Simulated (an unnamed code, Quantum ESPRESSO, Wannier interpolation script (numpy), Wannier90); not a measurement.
# Berry curvature and Hall response of FeNi3, part 2 of 2

Wanted: a Wannier model of FeNi3 with spin–orbit coupling, checked against the run, and its Hall response.

Quantum ESPRESSO and Wannier90; PBE, plane waves, spinors with spin–orbit coupling; Wannier interpolation.

So far. Step 2 (The state with spin–orbit coupling): The run ends ferromagnetic, in the typed pattern.

## 9. Sums over the zone

The Berry curvature peaks sharply where spin–orbit coupling splits states near the Fermi energy, so the sum is repeated on finer meshes, and a temperature smooths the occupation step.

A script takes Wannier90's subspace and gauge as they are, with no iterations of its own, and reads the exact spin matrices. Pairs of states closer than 0.02 eV are damped in the spin and orbital sums (the key broadening serves the optics alone). Meshes are rounded to multiples of the Wannier mesh, and the results are averaged over the point group, which imposes its zeros and equalities. Vectors are given as (σ_yz, σ_zx, σ_xy). The axis is that of the majority spin, which the programs print as a positive magnetization (up less down electrons); the magnetic moment of electrons points against their spin, so papers that count along it give the other sign.

Contents of berry.in:

```
seed = w
model = wannier90
reduce_mesh = true
fermi_energy = 18.60231
temperature = 300
threads = 4
electrons = 38
moments = -0.000 0.000 2.987  0.000 -0.000 0.709  0.000 -0.000 0.709  -0.000 0.000 0.708
meshes = 20 20 20  40 40 40  60 60 60
outer_window = 9.24 72.49
frozen_window = 9.24 21.6
broadening = 0.2
plane = -0.5 -0.0 -0.5  1 0 0  0 0 1
plane_points = 61
node_window = 0.2
node_mesh = 10
```

Run with:

```sh
python berry.py berry.in
```

Elapsed: 4.5 min, on 4 threads of Arm Neoverse V1, shared host; peak memory 0.99 GiB.

The model follows the run's bands within 1.5 eV of the Fermi energy to 6.8 meV r.m.s. and 104 meV at worst, inside the 50 and 400 meV that were set as limits.

On the meshes from coarse to fine the Hall conductivity along the spin axis at 300 K reads -181, 647 and 54 S/cm. The last step changes it by about 1099 %, so the sum is not converged.

On the meshes from coarse to fine the spin Hall component z:xy at 300 K reads 216, 216 and 223 (hbar/e) S/cm. The last step changes it by about 3 %.

T = 300 K, mesh [60, 60, 60]. The anomalous Hall conductivity, xy by shift of the Fermi energy, zero at the neutral filling:

```csv
shift of the Fermi energy (eV),"anomalous Hall conductivity, xy (S/cm)"
-1.50,-1365
-1.35,-120
-1.20,37
-1.05,-2495
-0.95,-2524
-0.80,-735
-0.65,-601
-0.50,-536
-0.35,-274
-0.20,-458
-0.05,-85.8
0.00,53.9
0.05,-83.1
0.20,-166
0.35,-889
0.50,163
0.65,55
0.80,-96
0.95,-169
1.05,-24.5
1.20,12157
1.35,8902
1.50,527
```

T = 300 K, mesh [60, 60, 60]. Table of spin Hall conductivity, z:xy by shift of the Fermi energy, zero at the neutral filling:

```csv
shift of the Fermi energy (eV),"spin Hall conductivity, z:xy ((hbar/e) S/cm)"
-1.50,-617
-1.40,-553
-1.30,129
-1.20,476
-1.10,1115
-1.00,1547
-0.90,1153
-0.80,661
-0.65,359
-0.55,125
-0.45,140
-0.35,171
-0.25,174
-0.15,155
-0.05,178
0.00,223
0.05,284
0.15,213
0.25,71.1
0.35,-124
0.45,-46.4
0.55,-100
0.65,-88.2
0.80,300
0.90,112
1.00,88.3
1.10,112
1.20,144
1.30,143
1.40,82.3
1.50,80.9
```

The orbital current is built from atom-centred L of all projected shells; its size, and at times its sign, hang on that choice and on the model.

T = 300 K, mesh [60, 60, 60]. Table of orbital Hall conductivity, z:xy by shift of the Fermi energy, zero at the neutral filling:

```
shift of the Fermi energy (eV)  orbital Hall conductivity, z:xy ((hbar/e) S/cm)
                         -1.50                                             4601
                         -1.40                                             4495
                         -1.30                                             4344
                         -1.20                                             4148
                         -1.10                                             3774
                         -1.00                                             2790
                         -0.90                                             1358
                         -0.80                                              750
                         -0.65                                             1102
                         -0.55                                             1125
                         -0.45                                             1152
                         -0.35                                             1172
                         -0.25                                             1131
                         -0.15                                             1321
                         -0.05                                             1301
                          0.00                                             1101
                          0.05                                              819
                          0.15                                              540
                          0.25                                              627
                          0.35                                              704
                          0.45                                              968
                          0.55                                             1254
                          0.65                                             1533
                          0.80                                              594
                          0.90                                                1
                          1.00                                            -41.4
                          1.10                                             88.8
                          1.20                                             47.4
                          1.30                                            -71.7
                          1.40                                            -94.7
                          1.50                                            -26.8
```

Sign(Ω) log10(1 + |Ω|/Å²), Ω along z of the filled states over k along [1.0, 0.0, 0.0] and k along [0.0, 0.0, 1.0].

Values, 12 rows by 16 columns, each cell a mean:
```
-0.17 -0.14 -0.09 -0.02  0.00 -0.11 -0.27  0.35  0.35 -0.27 -0.11  0.00 -0.02 -0.09 -0.14 -0.17
-0.13 -0.11 -0.06 -0.08 -0.08 -0.22 -0.35 -0.41 -0.41 -0.35 -0.22 -0.08 -0.08 -0.06 -0.11 -0.13
-0.13 -0.11 -0.04 -0.02 -0.23 -0.38  0.02  0.21  0.21  0.02 -0.38 -0.23 -0.02 -0.04 -0.11 -0.13
-0.14 -0.18 -0.12  0.22  0.00  0.05  0.02 -0.11 -0.11  0.02  0.05  0.00  0.22 -0.12 -0.18 -0.14
-0.13 -0.18 -0.07  0.16  0.09 -0.22  0.16  0.34  0.34  0.16 -0.22  0.09  0.16 -0.07 -0.18 -0.13
-0.12  0.00 -0.10 -0.20 -0.19 -0.36 -0.09 -0.16 -0.16 -0.09 -0.36 -0.19 -0.20 -0.10  0.00 -0.12
-0.12  0.00 -0.10 -0.20 -0.19 -0.36 -0.09 -0.16 -0.16 -0.09 -0.36 -0.19 -0.20 -0.10  0.00 -0.12
-0.13 -0.18 -0.07  0.16  0.09 -0.22  0.16  0.34  0.34  0.16 -0.22  0.09  0.16 -0.07 -0.18 -0.13
-0.14 -0.18 -0.12  0.22  0.00  0.05  0.02 -0.11 -0.11  0.02  0.05  0.00  0.22 -0.12 -0.18 -0.14
-0.13 -0.11 -0.04 -0.02 -0.23 -0.38  0.02  0.21  0.21  0.02 -0.38 -0.23 -0.02 -0.04 -0.11 -0.13
-0.13 -0.11 -0.06 -0.08 -0.08 -0.22 -0.35 -0.41 -0.41 -0.35 -0.22 -0.08 -0.08 -0.06 -0.11 -0.13
-0.17 -0.14 -0.09 -0.02  0.00 -0.11 -0.27  0.35  0.35 -0.27 -0.11  0.00 -0.02 -0.09 -0.14 -0.17
```
Columns: k along [1.0, 0.0, 0.0] from -0.5 to 0.5; rows upwards: k along [0.0, 0.0, 1.0] from -0.5 to 0.5.

Touching points found near the Fermi energy:

```
     k1       k2       k3  lower band of the model  E - EF (eV)  Chern number (0: line or unresolved)
-0.0688   0.0243        0                       35        0.152                                     0
 0.0243  -0.0688        0                       35        0.152                                     0
-0.4461   0.0101        0                       39       -0.023                                     0
 0.0101  -0.4461        0                       39       -0.023                                     0
      0        0    0.115                       35       -0.036                                    -1
   -0.5     -0.5   0.4808                       41        0.089                                    -1
-0.0678     -0.5   -0.067                       39        0.005                                     0
   -0.5  -0.0678   -0.067                       39        0.005                                     0
    0.5   0.2336  -0.4261                       38       -0.081                                     0
 0.2336      0.5  -0.4261                       38       -0.081                                     0
   -0.5   0.2336   0.4261                       38       -0.081                                     0
 0.2336      0.5   0.4261                       38       -0.081                                     0
  0.478   0.4059  -0.4779                       38       -0.087                                     0
 0.4059    0.478  -0.4779                       38       -0.087                                     0
 0.2109  -0.4248     -0.5                       38       -0.054                                     0
-0.4248   0.2109     -0.5                       38       -0.054                                     0
 0.4059    0.478   0.4779                       38       -0.087                                     0
  0.478   0.4059   0.4779                       38       -0.087                                     0
 0.4059   -0.478   0.4779                       38       -0.087                                     0
 -0.478   0.4059   0.4779                       38       -0.087                                     0
-0.2336      0.5   0.4261                       38       -0.081                                     0
   -0.5  -0.2336   0.4261                       38       -0.081                                     0
    0.5  -0.2336  -0.4261                       38       -0.081                                     0
-0.2336      0.5  -0.4261                       38       -0.081                                     0
-0.2841  -0.4476      0.5                       38        -0.04                                     0
-0.1842  -0.4218      0.5                       38       -0.037                                     0
-0.4218  -0.1842      0.5                       38       -0.037                                     0
  0.499  -0.3983     -0.5                       38       -0.095                                     0
-0.3983    0.499     -0.5                       38       -0.095                                     0
 -0.239   0.4316     -0.5                       38       -0.056                                     0
 0.4316   -0.239     -0.5                       38       -0.056                                     0
-0.4992  -0.4126     -0.5                       38        -0.17                                     0
-0.4126  -0.4992     -0.5                       38        -0.17                                     0
-0.3953   -0.499     -0.5                       38        -0.08                                     0
 -0.499  -0.3953     -0.5                       38        -0.08                                     0
-0.3805   0.4983      0.5                       38        -0.01                                     0
 0.4983  -0.3805      0.5                       38        -0.01                                     0
-0.4037   0.0107        0                       39         0.06                                     0
 0.0107  -0.4037        0                       39         0.06                                     0
   -0.5     -0.5   0.3678                       37        0.001                                    -1
```

## 10. Spin Hall conductivity by postw90

postw90 gives one component by its own formula, as a check of size and sign.

Contents of w.win:

```
(the same file with)
berry = true
berry_task = shc
shc_method = qiao
berry_kmesh = 12 12 12
shc_alpha = 1
shc_beta = 2
shc_gamma = 3
kubo_adpt_smr = false
kubo_smr_fixed_en_width = 0.1
fermi_energy_min = 17.6023
fermi_energy_max = 19.6023
fermi_energy_step = 0.1
```

Run with:

```sh
OMP_NUM_THREADS=1 mpirun -n 4 postw90.x w > shc.out
```

T = 0 K, mesh [12, 12, 12]. Table of spin Hall conductivity, z:xy by shift of the Fermi energy, zero at the Fermi energy typed for the model:

```csv
shift of the Fermi energy (eV),"spin Hall conductivity, z:xy ((hbar/e) S/cm)"
-1.000,484
-0.900,708
-0.800,519
-0.700,332
-0.600,199
-0.500,79.4
-0.400,162
-0.300,119
-0.200,149
-0.100,116
0.000,119
0.100,156
0.200,207
0.300,19.5
0.400,-54.2
0.500,88
0.600,-19.3
0.700,82
0.800,211
0.900,124
1.000,83.3
```

The scan is centred on the Fermi energy typed for the model. At zero temperature and on this coarse mesh it is a rough check: at zero shift it gives 119, and the dense sum at 300 K gave 223 for this component. The two also damp close pairs of states differently (0.1 and 0.02 eV), which matters where spin–orbit splittings are that small.

## 11. Results

| Property | Result |
| --- | --- |
| state | ferromagnetic |
| anomalous Hall conductivity at 300 K (yz, zx, xy) | 0, 0, 54 S/cm |
| anomalous Nernst conductivity at 300 K | 0, 0, 0.48 A/(m K), in doubt |
| spin Hall conductivity z:xy (spin:current,field) at 300 K | 223 (hbar/e) S/cm |
| Wannier functions | 72, miss along the path 6.8 meV r.m.s. near the Fermi energy |

In words: At 300 K the intrinsic Hall conductivity along the spin axis is 54 S/cm (in doubt, see below). The spin Hall conductivity z:xy is 223 (hbar/e) S/cm. In doubt: the Hall value (not converged in the mesh) and the Nernst value (not converged in the mesh). A shift of the Fermi energy by ±0.1 eV moves the largest component between -611 and 53.9 S/cm, so doping, disorder or another functional can change it much. Narrow spikes in the scan can be artefacts of the mesh. The curvature is concentrated in small spots (up to 597 Å² on the map), which is why the sums need dense meshes. The search found 3 touching points with a Chern number within 0.2 eV of the Fermi energy; their charges sum to -3, so the list is not whole. In the results only the spin Hall component with the spin along the moments is given; where spin–orbit splittings are small, it also hangs on the damping of close pairs (0.02 eV here). Only the intrinsic part is computed; wherever there are carriers, scattering adds side-jump and skew parts of either sign. The typed magnetic state was kept; it was not shown to be the lowest, and a real sample may order otherwise.

[Logs and program files are shortened in this print: banners, set-up blocks, solver, clock and traceback lines can be left out without a mark of their own.]

[Logs are printed without paths, hosts, clocks, repeated set-up lines and the standing remarks that a program may print on its own settings, such as how far it seeks lower states.]

[Hosts, paths, dates, database ids (printed as entryN), source tags and the programs' standing remarks are cut or masked in the printed files.]

[Where a cell is said to come from a database of computed structures, the database is the Materials Project.]

[Lattice constants of own cells that a recipe calls measured were typed without a cited source.]

[This study's Quantum ESPRESSO runs used version 7.5.]
